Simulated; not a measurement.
# HfS2 (P-3m1): modes against uniaxial strain along c, part 2 of 3

Wanted: the shifts of the zone-centre modes of HfS2 (P-3m1) with strain.

DFT PBE+D3(BJ), scalar-relativistic, plane waves, PAW; PAW set soft_1.

So far. Step 3 (Tight relaxation): The largest force component left is 0.064 meV/Å and the pressure is 0.000 GPa, within the tolerances set. The cell now holds 21.65 Å³/atom.

## (4) Modes at rest

The modes at rest are the reference of the series, and the response to a field gives the dielectric tensor and the Born charges.

input.yaml

```yaml
crystal:
  lattice:
    - [3.6056768434, 0.0, 0.0]
    - [-1.8028384217, 3.1226077443, 0.0]
    - [0.0, 0.0, 5.7681146342]
  atoms:
    - { symbol: S, position: [0.6666666667, 0.3333333333, 0.747481066] }
    - { symbol: S, position: [0.3333333333, 0.6666666667, 0.252518934] }
    - { symbol: Hf, position: [0.0, 0.0, 0.0] }
kpoints:
  mp_grid: { grid: [12, 12, 8] }
hamiltonian:
  xc: pbe
  dispersion: d3bj
  pseudopotentials: { kind: paw, paw: { folder: soft_1 } }
scf:
  occupations: { method: fixed }
output:
  eigenvalues: true
phonons:
  method: dfpt
  dielectric: true
  rigid_motions: translations
```

Started as:

```bash
> dft run input.yaml --threads 4 --pin off --max-ram 10240MiB --backend cpu --events-out ev --progress --plain --runs-dir out
```

Numbers of over 12 decimals in the logs are rounded to 6 here.

The log of the run:

```text
[...]
Crystal: 3 atoms, lattice volume = 64.944 Å³
Basis set: ecut = 420 eV, 1243 PW (Γ), exchange–correlation on 50×50×80 points (8 copies of the dense FFT grid, shifted against one another)
Bands: 23, of which v1, the nominal top of the filled ones, is band 19 counted from 1 (18 counted from 0)
Symmetry: 12 space group operations
k-points: 320 of 1152 (irreducible under 2 space group operations, time reversal used)
[...]
SCF iter   1: F=—  HF=-17533.583567 eV  |F-HF|=—  |Δ(HF+E_count)|=         —  Δρ=6.16e-2  dr2=7.32e0  ethr=3.10e-3  ⟨swp⟩=4.7  Hψ=28997  notcnv=0  defer=593
[...]
SCF iter  12: F=-17532.007286 eV  HF=-17532.007286 eV  |F-HF|=3.64e-12  |Δ(HF+E_count)|=  2.69e-10  Δρ=2.73e-7  dr2=6.43e-11  ethr=1.00e-12  ⟨swp⟩=10.4  Hψ=55363  notcnv=0
SCF 1 converged in 12 iterations: F = -17532.007286 eV  dr2 = 6.43e-11
[...]
DFPT response loops at Γ: preconditioner auto → Resta (q_TF=auto, 2.495 Å⁻¹)  ε∞=8.4 (no band partly filled); β = 1.00, the filter's whole step (`scf.mixing.beta` (0.50) is not read by the response loops at its default; to damp them type it under 1.00, their step now; it binds the ground state too); Broyden in place of MSR1
── the response to a field inside a basis, on 12×12×8 k-points: an SCF that follows is theirs, and a resumed run solves both again ──
Bands: 20, of which v1, the nominal top of the filled ones, is band 19 counted from 1 (18 counted from 0)
k-points: 312 of 1152 (irreducible under 4 space group operations)
[...]
Eigensolver: Dense (312 Hₖ)
SCF iter   1: F=—  HF=-17532.002802 eV  |F-HF|=—  |Δ(HF+E_count)|=         —  Δρ=1.03e-4  dr2=1.17e-6  ethr=1.00e-1
[...]
SCF iter   4: F=-17532.002802 eV  HF=-17532.002802 eV  |F-HF|=3.31e-8  |Δ(HF+E_count)|=   2.04e-7  Δρ=1.51e-5  dr2=5.09e-8  ethr=5.97e-10
SCF 1 converged in 4 iterations: F = -17532.002802 eV  dr2 = 5.09e-8
[...]
SCF converged after 12 iterations
Free energy (F): -17532.007286 eV
[...]
Internal energy: -17532.007286 eV  (E = F + TS)
E sigma→0 (E₀):  -17532.007286 eV
Fermi energy:    9.065481 eV
[...]
--- Band table (eV; the first three rows and the last of 320) ---
  k-point 0: bands = [... 15 lower, 6.1583, 8.8887, 8.8887, 9.0655, 10.9168, 10.9168, 11.4680, 14.2227]
  k-point 1: bands = [... 15 lower, 6.1661, 8.7636, 8.8616, 8.8616, 10.9087, 10.9087, 11.5583, 14.2954]
  k-point 2: bands = [... 15 lower, 6.1854, 8.0829, 8.7975, 8.7975, 10.8887, 10.8887, 11.6883, 14.4801]
  k-point 319: bands = [... 15 lower, 6.2033, 6.5271, 7.0510, 7.5497, 11.4601, 11.6504, 13.0802, 14.3591]
--- Phonons (Γ-DFPT): 4 representative perturbations + reference, on 320 of 1152 k-points (Σ response iterations 15) ---
  k mesh reduced under 2 symmetry operations, with k and −k counted as one. Each operation leaves every solved perturbation unchanged. A smaller set is not considered because the run solves the response to a homogeneous field
  ASR residual: 1.052e-4 → 0.000e0 eV/Å²; symmetrization residual: 5.591e-5 eV/Å²
  pairwise dispersion correction: d3bj (s6 = 1.0, s8 = 0.7875, a1 = 0.4289, a2_bohr = 4.4407), with the weights of each atom's references fixed at the reference crystal's, and the forces and stress that the weights' published response gives there kept as a pressure on the atom's counted neighbours (hamiltonian.dispersion)
  ASR residual per site (eV/Å²): 5.17e-5 5.17e-5 1.05e-4
  Γ frequencies (cm⁻¹): 0.00 0.00 0.00 151.20 151.20 257.18 257.18 304.47 331.02
  ε∞ (high-frequency dielectric tensor):
       10.666651     0.000000     0.000000
        0.000000    10.666651     0.000000
        0.000000     0.000000     5.798400
  ε⁰ (static dielectric tensor: ions relaxed, cell fixed):
       42.174069     0.000000     0.000000
        0.000000    42.174069     0.000000
        0.000000     0.000000     6.487408
  ε⁰ − ε∞ (ionic part):
       31.507418     0.000000     0.000000
        0.000000    31.507418     0.000000
        0.000000     0.000000     0.689008
  softest optical mode at Γ: 151.20 cm⁻¹; the repairs (sum rule, projections) moved no ω² at Γ by more than (2.17 cm⁻¹)²
  Born effective charges Z* (e; rows j = field, columns β = displacement):
    site 0:
        -3.34829    0.00000   -0.00000
         0.00000   -3.34829   -0.00000
        -0.00000   -0.00000   -0.99710
    site 1:
        -3.34829    0.00000   -0.00000
         0.00000   -3.34829   -0.00000
        -0.00000   -0.00000   -0.99710
    site 2:
         6.69657    0.00000    0.00000
        -0.00000    6.69657    0.00000
         0.00000    0.00000    1.99420
  Z* charge neutrality: 3.234e-3 e pre-enforcement
  solved inside a basis spanned on kpoints, on 12×12×8 k-points, its susceptibility summed on 16×16×8: ε∞ is read to err by 4.1e-2, Z* by 4.8e-2 e (field_mesh: kpoints solves on kpoints); Z* is corrected for what the basis lacks
  optical modes at Γ without the LO–TO term, one row a degenerate level:
      ω (cm⁻¹)  modes    IR ((D/Å)²/amu)
        151.20      2            43.8633
        257.18      2             0.0000
        304.47      1             1.9449
        331.02      1             0.0000
  optical modes at Γ + LO–TO along q̂ = [1.0000, 0.0000, 0.0000]:
      ω (cm⁻¹)  modes    IR ((D/Å)²/amu)
        151.20      1            21.9316
        257.18      2             0.0000
        300.64      1            21.9316
        304.47      1             1.9449
        331.02      1             0.0000
  optical modes at Γ + LO–TO along q̂ = [0.0000, 1.0000, 0.0000]:
      ω (cm⁻¹)  modes    IR ((D/Å)²/amu)
        151.20      1            21.9316
        257.18      2             0.0000
        300.64      1            21.9316
        304.47      1             1.9449
        331.02      1             0.0000
  optical modes at Γ + LO–TO along q̂ = [0.0000, 0.0000, 1.0000]:
      ω (cm⁻¹)  modes    IR ((D/Å)²/amu)
        151.20      2            43.8633
        257.18      2             0.0000
        322.06      1             1.9449
        331.02      1             0.0000
```

It took 2.1 min on 4 threads of Arm Neoverse V2, shared host; peak memory 2 GiB; 8.2 min of CPU time.

Numbers from this step:

| Item | Value |
| --- | --- |
| sum-rule residual before enforcement | 1.05e-4 eV/Å² |
| miss of the charge sum rule | 0.003234 e |
| estimated error of the dielectric tensor | 0.04096 |
| estimated error of the Born charges | 0.04792 e |
| point group | -3m |
| highest optical mode at the zone centre (no LO-TO term) | 331.0 cm⁻¹ |
| lowest optical zone-centre mode | 151.2 cm⁻¹ |
| mean high-frequency dielectric constant | 9.044 |
| largest Born charge (third of the trace) | 5.129 e |
| mean static dielectric constant | 30.28 |
| top of the zone-centre spectrum with the field | 331.0 cm⁻¹ |

Without the LO-TO term. Patterns of degenerate modes are one choice out of their space. The modes at Γ (shares of kinetic energy by element, %):

```
mode  frequency (cm⁻¹)  symmetry  S %  Hf %
   1               0.0  acoustic   26    74
   2               0.0  acoustic   26    74
   3               0.0  acoustic   26    74
   4             151.2        Eu   74    26
   5             151.2        Eu   74    26
   6             257.2        Eg  100     0
   7             257.2        Eg  100     0
   8             304.5       A2u   74    26
   9             331.0       A1g  100     0
```

Displacements in mode 4 (151.2 cm⁻¹), the largest set to 1:
```
S1   0.00  1.00  0.00
S2   0.00  1.00  0.00
Hf3  0.00 -0.36  0.00
```

Displacements in mode 9 (331.0 cm⁻¹), the largest set to 1:
```
S1   0.00  0.00  1.00
S2   0.00  0.00 -1.00
Hf3  0.00  0.00  0.00
```

Optical modes at the zone centre, without and with the macroscopic field of the longitudinal modes; each column is sorted by frequency, so a row need not hold one and the same mode. Modes with and without the field, by row:

```
rank among optical modes  no field (cm⁻¹)  q along (1, 0, 0) (cm⁻¹)  q along (0, 0, 1) (cm⁻¹)
                       1            151.2                     151.2                     151.2
                       2            151.2                     257.2                     151.2
                       3            257.2                     257.2                     257.2
                       4            257.2                     300.6                     257.2
                       5            304.5                     304.5                     322.1
                       6              331                       331                       331
```

Born charge (rows field, columns displacement) (e), principal values of the symmetric part by kind of site:

```
atom  atoms with these values    low  middle   high   mean
  S1                        2  -3.35   -3.35  -1.00  -2.56
 Hf3                        1   1.99    6.70   6.70   5.13
```

In full for S1:

```
-3.35  0.00  0.00
 0.00 -3.35  0.00
 0.00  0.00 -1.00
```

High-frequency dielectric tensor:

```
10.67  0.00  0.00
 0.00 10.67  0.00
 0.00  0.00  5.80
```

Static dielectric tensor (ions relaxed, fixed cell):

```
42.17  0.00  0.00
 0.00 42.17  0.00
 0.00  0.00  6.49
```

Transverse modes. Infrared lines, with heights relative to the strongest:

```
position (cm⁻¹)  label  relative intensity
            151     Eu                 100
            257     Eg                 0.0
            304    A2u                 4.4
            331    A1g                 0.0
```

Before it was imposed, the acoustic sum rule was missed by 1.1e-4 eV/Å² and the charge sum rule by 0.0032 e. Small misses are needed for a sound result but don't prove that mesh and cutoff are converged. The lowest optical mode is real, 151 cm⁻¹.

## (5) Relaxation of a member: uniaxial strain of +4 % along c

The cell takes a uniaxial strain of +4 % along c. The strained length and the angles are held, while the rest of the cell and the atoms relax.

input.yaml, the sections that differ from step 4:

```yaml
crystal:
  lattice:
    - [3.6020655026, 0.0, 0.0]
    - [-1.8010327513, 3.1194802314, 0.0]
    - [0.0, 0.0, 5.9988392195]
  atoms:
    - { symbol: S, position: [0.6666666667, 0.3333333333, 0.7537497605] }
    - { symbol: S, position: [0.3333333333, 0.6666666667, 0.2462502395] }
    - { symbol: Hf, position: [0.0, 0.0, 0.0] }
scf:
  occupations: { method: gaussian, width: 0.02 }
output:
  forces: true
  stress: true
  eigenvalues: true
relax:
  adjacent_minimum: "off"
  f_tol: 0.001
  max_steps: 60
  cell: { stress_tol: 0.01, fix: [c, angles] }
# kpoints, hamiltonian: as in step 4
# phonons: removed
```

The log of the run:

```text
[...]
k-point 319: bands = [... 15 lower, 5.7645, 5.9200, 7.3359, 7.3962, 9.3404, 12.4915, 12.6334, 14.0456]
--- Relaxed structure (4 steps of the walk, 3 accepted, 1 SCFs on fresh bases) ---
[...]
cell:  # Å, volume = 67.3822 Å³
    - [3.601419, 0, 0]
    - [-1.800710, 3.118921, 0]
    - [0, 0, 5.9988392195]
  atoms:
    - { symbol: S, position: [0.666667, 0.333333, 0.755880] }
    - { symbol: S, position: [0.333333, 0.666667, 0.244120] }
    - { symbol: Hf, position: [0, 0, 0] }
[key lines of the parts left out:]
SCF converged after 10 iterations
Free energy (F): -17531.996196 eV
Fermi energy:    8.835859 eV
P = ⅓ Tr σ = -0.4066 GPa (-4.066 kbar)
```

The job ended after 32 s (4 threads; peak memory 0.68 GiB).

The steps of the relaxation:

```
step  energy less that of the first step (eV)  largest force component (eV/Å)  pressure (GPa)  volume (Å³)
   1                                   0.0000                          0.1631           -1.18        67.41
   2                                   0.0024                          0.2182            0.28        67.79
   3                                  -0.0021                          0.0006           -0.42        67.40
   4                                  -0.0021                          0.0000           -0.41        67.38
  5*                                  -0.0021                          0.0000           -0.41        67.38
```

Relaxation steps marked * repeat the geometry before them on a plane-wave basis chosen anew for their cell, so energy and pressure can jump there. Relaxation step 2 was tried and not accepted.

```
conventional cell, symmetrised  before  after  change
                         a (Å)   3.602  3.601  -0.0 %
                         b (Å)   3.602  3.601  -0.0 %
                         c (Å)   5.999  5.999  -0.0 %
              volume (Å³/atom)   22.47  22.46  -0.0 %
```

The atoms that moved most (Å, as changes of fractional coordinates times the final cell):

```
atom     dx     dy      dz  length
  S1  0.000  0.000   0.013   0.013
  S2  0.000  0.000  -0.013   0.013
```

The relaxed structure:

```xyz
3
Lattice="3.6014 0.0000 0.0000 -1.8007 3.1189 0.0000 0.0000 0.0000 5.9988" Properties=species:S:1:pos:R:3 pbc="T T T"
S     1.8007    1.0396    4.5344
S     0.0000    2.0793    1.4644
Hf    0.0000    0.0000    0.0000
```

This step gave:

```
pressure          : -0.4066 GPa
gap on the k-mesh : 1.009 eV
volume per atom   : 22.46 Å³
```

The largest force component left is 0.034 meV/Å.

## (6) Modes of this member: uniaxial strain of +4 % along c

The zone-centre modes follow for uniaxial strain of +4 % along c, with the response to a field.

input.yaml, the sections that differ from step 5:

```yaml
crystal:
  lattice:
    - [3.6014193746, 0.0, 0.0]
    - [-1.8007096873, 3.1189206681, 0.0]
    - [0.0, 0.0, 5.9988392195]
  atoms:
    - { symbol: S, position: [0.6666666675, 0.3333333325, 0.7558798685] }
    - { symbol: S, position: [0.3333333325, 0.6666666675, 0.2441201315] }
    - { symbol: Hf, position: [0.0, 0.0, 0.0] }
scf:
  occupations: { method: fixed }
output:
  eigenvalues: true
phonons:
  method: dfpt
  dielectric: true
  rigid_motions: translations
# kpoints, hamiltonian: as in step 5
# relax: removed
```

The log of the run:

```text
[...]
Crystal: 3 atoms, lattice volume = 67.382 Å³
Basis set: ecut = 420 eV, 1293 PW (Γ), exchange–correlation on 50×50×90 points (8 copies of the dense FFT grid, shifted against one another)
Bands: 23, of which v1, the nominal top of the filled ones, is band 19 counted from 1 (18 counted from 0)
Symmetry: 12 space group operations
k-points: 320 of 1152 (irreducible under 2 space group operations, time reversal used)
[...]
SCF iter   1: F=—  HF=-17533.612435 eV  |F-HF|=—  |Δ(HF+E_count)|=         —  Δρ=6.07e-2  dr2=7.58e0  ethr=3.10e-3  ⟨swp⟩=4.8  Hψ=29061  notcnv=0  defer=593
[...]
SCF iter  12: F=-17531.996196 eV  HF=-17531.996196 eV  |F-HF|=2.91e-11  |Δ(HF+E_count)|=  6.04e-10  Δρ=3.04e-7  dr2=8.95e-11  ethr=1.00e-12  ⟨swp⟩=10.7  Hψ=55932  notcnv=0
SCF 1 converged in 12 iterations: F = -17531.996196 eV  dr2 = 8.95e-11
[...]
Bands: 20, of which v1, the nominal top of the filled ones, is band 19 counted from 1 (18 counted from 0)
k-points: 312 of 1152 (irreducible under 4 space group operations)
[...]
Eigensolver: Dense (312 Hₖ)
SCF iter   1: F=—  HF=-17531.991624 eV  |F-HF|=—  |Δ(HF+E_count)|=         —  Δρ=1.02e-4  dr2=1.19e-6  ethr=1.00e-1
[...]
SCF iter   4: F=-17531.991624 eV  HF=-17531.991624 eV  |F-HF|=3.65e-8  |Δ(HF+E_count)|=   2.19e-7  Δρ=1.48e-5  dr2=5.00e-8  ethr=5.74e-10
SCF 1 converged in 4 iterations: F = -17531.991624 eV  dr2 = 5.00e-8
[...]
SCF converged after 12 iterations
Free energy (F): -17531.996196 eV
[...]
Internal energy: -17531.996196 eV  (E = F + TS)
E sigma→0 (E₀):  -17531.996196 eV
Fermi energy:    8.331469 eV
[...]
--- Band table (eV; the first three rows and the last of 320) ---
  k-point 0: bands = [... 15 lower, 5.6564, 8.2716, 8.3315, 8.3315, 10.3614, 10.3614, 10.8688, 13.7439]
  k-point 1: bands = [... 15 lower, 5.6613, 8.0158, 8.3145, 8.3145, 10.3562, 10.3562, 10.9584, 13.7947]
  k-point 2: bands = [... 15 lower, 5.6732, 7.4340, 8.2738, 8.2738, 10.3437, 10.3437, 11.1018, 13.9219]
  k-point 319: bands = [... 15 lower, 5.6415, 6.0189, 6.3958, 6.9724, 10.9099, 11.0973, 12.5400, 13.7461]
[...]
ASR residual: 1.632e-4 → 0.000e0 eV/Å²; symmetrization residual: 7.428e-5 eV/Å²
[...]
ASR residual per site (eV/Å²): 7.18e-5 7.18e-5 1.63e-4
  Γ frequencies (cm⁻¹): 0.00 0.00 0.00 147.65 147.65 253.89 253.89 306.26 326.53
  ε∞ (high-frequency dielectric tensor):
       10.307038    -0.000000     0.000000
       -0.000000    10.307038     0.000000
        0.000000     0.000000     5.071338
  ε⁰ (static dielectric tensor: ions relaxed, cell fixed):
       42.313699     0.000000     0.000000
        0.000000    42.313699    -0.000000
        0.000000    -0.000000     5.621125
  ε⁰ − ε∞ (ionic part):
       32.006661     0.000000     0.000000
        0.000000    32.006661    -0.000000
        0.000000    -0.000000     0.549787
[...]
Born effective charges Z* (e; rows j = field, columns β = displacement):
    site 0:
        -3.35678    0.00000   -0.00000
         0.00000   -3.35678   -0.00000
        -0.00000    0.00000   -0.91256
    site 1:
        -3.35678    0.00000   -0.00000
         0.00000   -3.35678   -0.00000
        -0.00000    0.00000   -0.91256
    site 2:
         6.71356   -0.00000    0.00000
        -0.00000    6.71356    0.00000
         0.00000   -0.00000    1.82512
  Z* charge neutrality: 3.775e-3 e pre-enforcement
[...]
optical modes at Γ without the LO–TO term, one row a degenerate level:
      ω (cm⁻¹)  modes    IR ((D/Å)²/amu)
        147.65      2            44.0861
        253.89      2             0.0000
        306.26      1             1.6291
        326.53      1             0.0000
  optical modes at Γ + LO–TO along q̂ = [1.0000, 0.0000, 0.0000]:
      ω (cm⁻¹)  modes    IR ((D/Å)²/amu)
        147.65      1            22.0430
        253.89      2             0.0000
        299.16      1            22.0430
        306.26      1             1.6291
        326.53      1             0.0000
  optical modes at Γ + LO–TO along q̂ = [0.0000, 1.0000, 0.0000]:
      ω (cm⁻¹)  modes    IR ((D/Å)²/amu)
        147.65      1            22.0430
        253.89      2             0.0000
        299.16      1            22.0430
        306.26      1             1.6291
        326.53      1             0.0000
  optical modes at Γ + LO–TO along q̂ = [0.0000, 0.0000, 1.0000]:
      ω (cm⁻¹)  modes    IR ((D/Å)²/amu)
        147.65      2            44.0861
        253.89      2             0.0000
        322.43      1             1.6291
        326.53      1             0.0000
```

The job ended after 2.2 min (4 threads; peak memory 2 GiB; 8.6 min of CPU time).

Numbers from this step:

| Property | Result |
| --- | --- |
| sum-rule residual before enforcement | 1.63e-4 eV/Å² |
| miss of the charge sum rule | 0.003775 e |
| estimated error of the dielectric tensor | 0.03911 |
| estimated error of the Born charges | 0.04967 e |
| highest optical mode at the zone centre (no LO-TO term) | 326.5 cm⁻¹ |
| lowest optical zone-centre mode | 147.7 cm⁻¹ |
| mean high-frequency dielectric constant | 8.562 |
| largest Born charge (third of the trace) | 5.084 e |
| mean static dielectric constant | 30.08 |
| top of the zone-centre spectrum with the field | 326.5 cm⁻¹ |

Without the LO-TO term. Patterns of degenerate modes are one choice out of their space. Modes at Γ, with each element's share of the kinetic energy:

```
mode  frequency (cm⁻¹)  symmetry  S %  Hf %
   1               0.0  acoustic   26    74
   2               0.0  acoustic   26    74
   3               0.0  acoustic   26    74
   4             147.7        Eu   74    26
   5             147.7        Eu   74    26
   6             253.9        Eg  100     0
   7             253.9        Eg  100     0
   8             306.3       A2u   74    26
   9             326.5       A1g  100     0
```

Transverse modes. Lines of the infrared spectrum (strongest = 100):

```
position (cm⁻¹)  label  relative intensity
            148     Eu                 100
            254     Eg                 0.0
            306    A2u                 3.7
            326    A1g                 0.0
```

Without the LO-TO term the lowest optical mode is real, 148 cm⁻¹, and the highest lies at 326.5 cm⁻¹.

(Part 2 of 3 ends here.)

[Logs are printed without paths, hosts, clocks, repeated set-up lines and the standing remarks that a program may print on its own settings, such as how far it seeks lower states.]

[Hosts, paths, dates, database ids (printed as entryN), source tags and the programs' standing remarks are cut or masked in the printed files.]
